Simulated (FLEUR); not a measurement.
# FeCo (Wairauite): exchange couplings by force theorems, part 2 of 2

Aim: the exchange couplings of FeCo (Wairauite) from single passes in the potential of one collinear state.

FLEUR MaX-R8.1; LDA (VWN); all-electron FLAPW, Dirac cores, scalar-relativistic bands. The settings are cheaper than careful work needs.

So far. Step 2 (Self-consistent state): After 22 cycles the largest moment stands at 2.97 μB.

## (6) Cone spirals, atoms 1 and 2, phase 90°

Level of this step: LDA (VWN); all-electron FLAPW, Dirac cores, scalar-relativistic bands, cone spirals by the force theorem (FLEUR).

inp.xml

```
<?xml version="1.0" encoding="UTF-8" standalone="no"?>
<fleurInput fleurInputVersion="0.39">
   <comment>
      FeCo
   </comment>
   <calculationSetup>
      <cutoffs Kmax="3.6" Gmax="10.8" GmaxXC="10.8" numbands="0"/>
      <scfLoop itmax="1" minDistance="0.00002" maxIterBroyd="15" imix="Anderson" alpha="0.05" precondParam="0.0" spinf="2.0" sdNocoIR="T"/>
      <coreElectrons ctail="F" frcor="F" kcrel="1" coretail_lmax="0"/>
      <xcFunctional name="vwn" relativisticCorrections="F"/>
      <magnetism jspins="2" l_noco="T" l_ss="T">
         <qss>0.0 0.0 0.0</qss>
         <mtNocoParams l_mperp="F" l_mtNocoPot="F" l_relaxSQA="F" mag_mixing_scheme="0" mix_RelaxWeightOffD="1.0" l_constrained="F" mix_constr="1.0"/>
         <sourceFreeMag l_sourceFree="F" l_scaleMag="F" mag_scale="1.0"/>
      </magnetism>
      <soc l_soc="F" theta="0.0" phi="0.0" spav="F"/>
      <expertModes spex="0" secvar="F"/>
      <geometryOptimization l_f="F" forcealpha="1.0" forcemix="BFGS" epsdisp="0.00001" epsforce="0.00001"/>
      <ldaU l_linMix="F" mixParam="0.05" spinf="1.0"/>
   </calculationSetup>
   <cell>
      <bzIntegration valenceElectrons="33.0" mode="hist" fermiSmearingEnergy="0.00110248">
         <kPointListSelection listName="spirals"/>
         <xi:include xmlns:xi="http://www.w3.org/2001/XInclude" href="kpts.xml"> </xi:include>
      </bzIntegration>
      <xi:include xmlns:xi="http://www.w3.org/2001/XInclude" href="sym.xml"> </xi:include>
      <bulkLattice scale="1.0">
         <bravaisMatrix>
            <row-1>    5.3989475379821998     0.0000000000000000     0.0000000000000000</row-1>
            <row-2>    0.0000000000000000     5.3989475379821998     0.0000000000000000</row-2>
            <row-3>    0.0000000000000000     0.0000000000000000     5.3989475379821998</row-3>
         </bravaisMatrix>
      </bulkLattice>
   </cell>
   <atomSpecies>
      <species name="Iron (Fe) 2.801" element="Fe" atomicNumber="26">
         <mtSphere radius="2.28" gridPoints="753" logIncrement="0.016"/>
         <atomicCutoffs lmax="8" lnonsphr="6"/>
         <electronConfig flipSpins="F">
            <coreConfig>(1s1/2) (2s1/2) (2p1/2) (2p3/2)</coreConfig>
            <valenceConfig>(3s1/2) (3p1/2) (3p3/2) (4s1/2) (3d3/2) (3d5/2)</valenceConfig>
            <stateOccupation state="(3d3/2)" spinUp="1.4005" spinDown="0.9995"/>
            <stateOccupation state="(3d5/2)" spinUp="3.0" spinDown="0.6"/>
         </electronConfig>
         <energyParameters s="4" p="4" d="3" f="4"/>
         <lo type="SCLO" l="0" n="3" eDeriv="0"/>
         <lo type="SCLO" l="1" n="3" eDeriv="0"/>
      </species>
      <species name="Cobalt (Co2.000" element="Co" atomicNumber="27">
         <mtSphere radius="2.28" gridPoints="753" logIncrement="0.016"/>
         <atomicCutoffs lmax="8" lnonsphr="6"/>
         <electronConfig flipSpins="F">
            <coreConfig>(1s1/2) (2s1/2) (2p1/2) (2p3/2)</coreConfig>
            <valenceConfig>(3s1/2) (3p1/2) (3p3/2) (4s1/2) (3d3/2) (3d5/2)</valenceConfig>
            <stateOccupation state="(3d3/2)" spinUp="1.5" spinDown="1.3"/>
            <stateOccupation state="(3d5/2)" spinUp="3.0" spinDown="1.2"/>
         </electronConfig>
         <energyParameters s="4" p="4" d="3" f="4"/>
         <lo type="SCLO" l="0" n="3" eDeriv="0"/>
         <lo type="SCLO" l="1" n="3" eDeriv="0"/>
      </species>
   </atomSpecies>
   <atomGroups>
      <atomGroup species="Iron (Fe) 2.801">
         <relPos label="                   1">1.000/2.000 1.000/2.000 1.000/2.000</relPos>
         <force calculate="T" relaxXYZ="TTT"/>
         <nocoParams  alpha="0.0" beta="0.3490659"/>
      </atomGroup>
      <atomGroup species="Cobalt (Co2.000">
         <relPos label="                   2">.0000000000 .0000000000 .0000000000</relPos>
         <force calculate="T" relaxXYZ="TTT"/>
         <nocoParams  alpha="1.5707963" beta="0.3490659"/>
      </atomGroup>
   </atomGroups>
   <output dos="F" band="F" slice="F">
      <bandDOS minEnergy="-.5*Htr" maxEnergy="0.5*Htr" sigma="0.015" storeEVData="T"/>
      <plotting iplot="0" polar="F">
         <plot TwoD="T" vec1="  1.0  0.0  0.0" vec2="  0.0  1.0  0.0" vec3="  0.0  0.0  1.0" zero="  0.0  0.0  0.0" file="plot"/>
      </plotting>
      <moessbauerParams electricFieldGradient="F" isomerShift="F" coreHyperfine="F" valenceHyperfine="F"/>
   </output>
   <forceTheorem>
      <spinSpiralDispersion>
         <q>0.00000000 0.00000000 0.00000000</q>
         <q>0.00000000 0.00000000 0.50000000</q>
         <q>0.00000000 0.50000000 0.50000000</q>
         <q>0.50000000 0.50000000 0.50000000</q>
      </spinSpiralDispersion>
   </forceTheorem>
</fleurInput>
```

On the command line:

```console
$ OMP_NUM_THREADS=1 mpirun -n 4 fleur_MPI -warn_only > fleur.log
```

The program printed:

```text
[banner, memory and clock lines left out]
Welcome to FLEUR        (www.flapw.de)
      MaX-Release 8.1          (www.max-centre.eu)
 qss = 0 ; not a spin-spiral!

 ========== k-point set info ==========
 Selected k-point list: spirals
 k-point list type: mesh
 0 x 0 x 0
 Number of k points: 64

 [... set-up left out ...]
 ********************************************************************
 Run finished successfully
 Stop message:
   Forcetheorem:SpinSpiralDispersion
 ********************************************************************

--- out.xml (force theorem) ---
<Forcetheorem_SSDISP qvectors="4" units="Htr">
            <Entry q="1" ev-sum="-28.3866488"/>
            <Entry q="2" ev-sum="-28.3867335"/>
            <Entry q="3" ev-sum="-28.3864217"/>
            <Entry q="4" ev-sum="-28.3866670"/>
         </Forcetheorem_SSDISP>
```

Elapsed: 4.8 s, on 4 MPI ranks of Intel Xeon Platinum 8259CL at 2.50GHz (Skylake/Cascade Lake), shared host; peak memory 0.29 GiB; 18 s of CPU time.

Spiral energies, by row:

| q1 | q2 | q3 | band energy less that at q = 0 (meV a cell) |
| --- | --- | --- | --- |
| 0 | 0 | 0 | 0 |
| 0 | 0 | 0.5 | -2.305 |
| 0 | 0.5 | 0.5 | 6.18 |
| 0.5 | 0.5 | 0.5 | -0.4952 |

## (7) Another try

An input with a fault is tried, to see how the program answers.

inp.xml

```
<?xml version="1.0" encoding="UTF-8" standalone="no"?>
<fleurInput fleurInputVersion="0.39">
   <comment>
      FeCo
   </comment>
   <calculationSetup>
      <cutoffs Kmax="3.6" Gmax="10.8" GmaxXC="10.8" numbands="0"/>
      <scfLoop itmax="75" minDistance="0.00002" maxIterBroyd="15" imix="Anderson" alpha="0.05" precondParam="0.0" spinf="2.0" sdNocoIR="T"/>
      <coreElectrons ctail="T" frcor="F" kcrel="1" coretail_lmax="0"/>
      <xcFunctional name="vwn" relativisticCorrections="F"/>
      <magnetism jspins="2"/>
      <soc l_soc="F" theta="0.0" phi="0.0" spav="F"/>
      <expertModes spex="0" secvar="F"/>
      <geometryOptimization l_f="F" forcealpha="1.0" forcemix="BFGS" epsdisp="0.00001" epsforce="0.00001"/>
      <ldaU l_linMix="F" mixParam="0.05" spinf="1.0"/>
   </calculationSetup>
   <cell>
      <bzIntegration valenceElectrons="31.0" mode="hist" fermiSmearingEnergy="0.00110248">
         <kPointListSelection listName="default-1"/>
         <xi:include xmlns:xi="http://www.w3.org/2001/XInclude" href="kpts.xml"> </xi:include>
      </bzIntegration>
      <xi:include xmlns:xi="http://www.w3.org/2001/XInclude" href="sym.xml"> </xi:include>
      <bulkLattice scale="1.0">
         <bravaisMatrix>
            <row-1>    5.3989475379821998     0.0000000000000000     0.0000000000000000</row-1>
            <row-2>    0.0000000000000000     5.3989475379821998     0.0000000000000000</row-2>
            <row-3>    0.0000000000000000     0.0000000000000000     5.3989475379821998</row-3>
         </bravaisMatrix>
      </bulkLattice>
   </cell>
   <atomSpecies>
      <species name="Iron (Fe) 2.801" element="Fe" atomicNumber="26">
         <mtSphere radius="2.28" gridPoints="753" logIncrement="0.016"/>
         <atomicCutoffs lmax="8" lnonsphr="6"/>
         <electronConfig flipSpins="F">
            <coreConfig>(1s1/2) (2s1/2) (2p1/2) (2p3/2)</coreConfig>
            <valenceConfig>(3s1/2) (3p1/2) (3p3/2) (4s1/2) (3d3/2) (3d5/2)</valenceConfig>
            <stateOccupation state="(3d3/2)" spinUp="1.4005" spinDown="0.9995"/>
            <stateOccupation state="(3d5/2)" spinUp="3.0" spinDown="0.6"/>
         </electronConfig>
         <energyParameters s="4" p="4" d="3" f="4"/>
         <lo type="SCLO" l="0" n="3" eDeriv="0"/>
         <lo type="SCLO" l="1" n="3" eDeriv="0"/>
      </species>
      <species name="Cobalt (Co2.000" element="Co" atomicNumber="27">
         <mtSphere radius="2.28" gridPoints="753" logIncrement="0.016"/>
         <atomicCutoffs lmax="8" lnonsphr="6"/>
         <electronConfig flipSpins="F">
            <coreConfig>(1s1/2) (2s1/2) (2p1/2) (2p3/2)</coreConfig>
            <valenceConfig>(3s1/2) (3p1/2) (3p3/2) (4s1/2) (3d3/2) (3d5/2)</valenceConfig>
            <stateOccupation state="(3d3/2)" spinUp="1.5" spinDown="1.3"/>
            <stateOccupation state="(3d5/2)" spinUp="3.0" spinDown="1.2"/>
         </electronConfig>
         <energyParameters s="4" p="4" d="3" f="4"/>
         <lo type="SCLO" l="0" n="3" eDeriv="0"/>
         <lo type="SCLO" l="1" n="3" eDeriv="0"/>
      </species>
   </atomSpecies>
   <atomGroups>
      <atomGroup species="Iron (Fe) 2.801">
         <relPos label="                   1">1.000/2.000 1.000/2.000 1.000/2.000</relPos>
         <force calculate="T" relaxXYZ="TTT"/>
      </atomGroup>
      <atomGroup species="Cobalt (Co2.000">
         <relPos label="                   2">.0000000000 .0000000000 .0000000000</relPos>
         <force calculate="T" relaxXYZ="TTT"/>
      </atomGroup>
   </atomGroups>
   <output dos="F" band="F" slice="F">
      <bandDOS minEnergy="-.5*Htr" maxEnergy="0.5*Htr" sigma="0.015" storeEVData="T"/>
      <plotting iplot="0" polar="F">
         <plot TwoD="T" vec1="  1.0  0.0  0.0" vec2="  0.0  1.0  0.0" vec3="  0.0  0.0  1.0" zero="  0.0  0.0  0.0" file="plot"/>
      </plotting>
      <moessbauerParams electricFieldGradient="F" isomerShift="F" coreHyperfine="F" valenceHyperfine="F"/>
   </output>
</fleurInput>
```

crystal.txt

```
FeCo
&input film=F cartesian=F /
2.85700000000  0.00000000000  0.00000000000
0.00000000000  2.85700000000  0.00000000000
0.00000000000  0.00000000000  2.85700000000
1.8897261246
1.0 1.0 1.0

2
26 0.50000000000  0.50000000000  0.50000000000 : 2.801
27 0.00000000000  0.00000000000  0.00000000000 : 2.000

&kpt div1=4 div2=4 div3=4 gamma=T /
```

On the command line:

```console
$ OMP_NUM_THREADS=1 inpgen -f crystal.txt > inpgen.log  # inp.xml is then edited as shown
$ OMP_NUM_THREADS=1 mpirun -n 4 fleur_MPI > fleur.log
```

The program printed:

```text
[banner, memory and clock lines left out]
Welcome to FLEUR        (www.flapw.de)
      MaX-Release 8.1          (www.max-centre.eu)

 ========== k-point set info ==========
 Selected k-point list: default-1
 k-point list type: mesh
 0 x 0 x 0
 Number of k points: 12

 ------------Calculation Setup---------------------------
 Number of PE/node        :            4
 Number of OMP-threads    :            1
 k-points in parallel     :            4
 pe's per k-point         :            1
 No of k-point loops      :            3
 Eigenvalue solver        :       lapack
 Number of basis functions:          148
 Approximate size of matrices (H+S) per k-point:         0.000 GB
************FLEUR-Warning*****************
Error message: Starting density not charge neutral
Error occurred in subroutine: stden.f90
Hint: Your electronic configuration might be broken
Error from PE:0/4
*****************************************
Warnings not ignored. To make the warning nonfatal create a file 'JUDFT_WARN_ONLY' in the working directory or start FLEUR with the -warn_only command line option.
Memory (rank 0): 0.034 GB (peak 0.033 GB)
```

The job ended after 3.1 s (4 MPI ranks; peak memory 0.21 GiB).

The run ended with an error.

The program's message: “Starting density not charge neutral”

The fault in the input: two valence electrons too few.

valenceElectrons must match the valence configurations of all atoms.

## (8) Results

| Quantity | Value |
| --- | --- |
| reference state | ferromagnetic |
| largest sphere moment | 2.97 μB |

What this shows: The q mesh is too coarse to tell pairs from their periodic images, so no couplings or temperatures are given. The state was typed, and no other order was converged beside it, so it need not be the ground state.

[Logs and program files are shortened in this print: banners, set-up blocks, solver, clock and traceback lines can be left out without a mark of their own.]

[Logs are printed without paths, hosts, clocks, repeated set-up lines and the standing remarks that a program may print on its own settings, such as how far it seeks lower states.]

[Hosts, paths, dates, database ids (printed as entryN), source tags and the programs' standing remarks are cut or masked in the printed files.]

[Where a cell is said to come from a database of computed structures, the database is the Materials Project.]
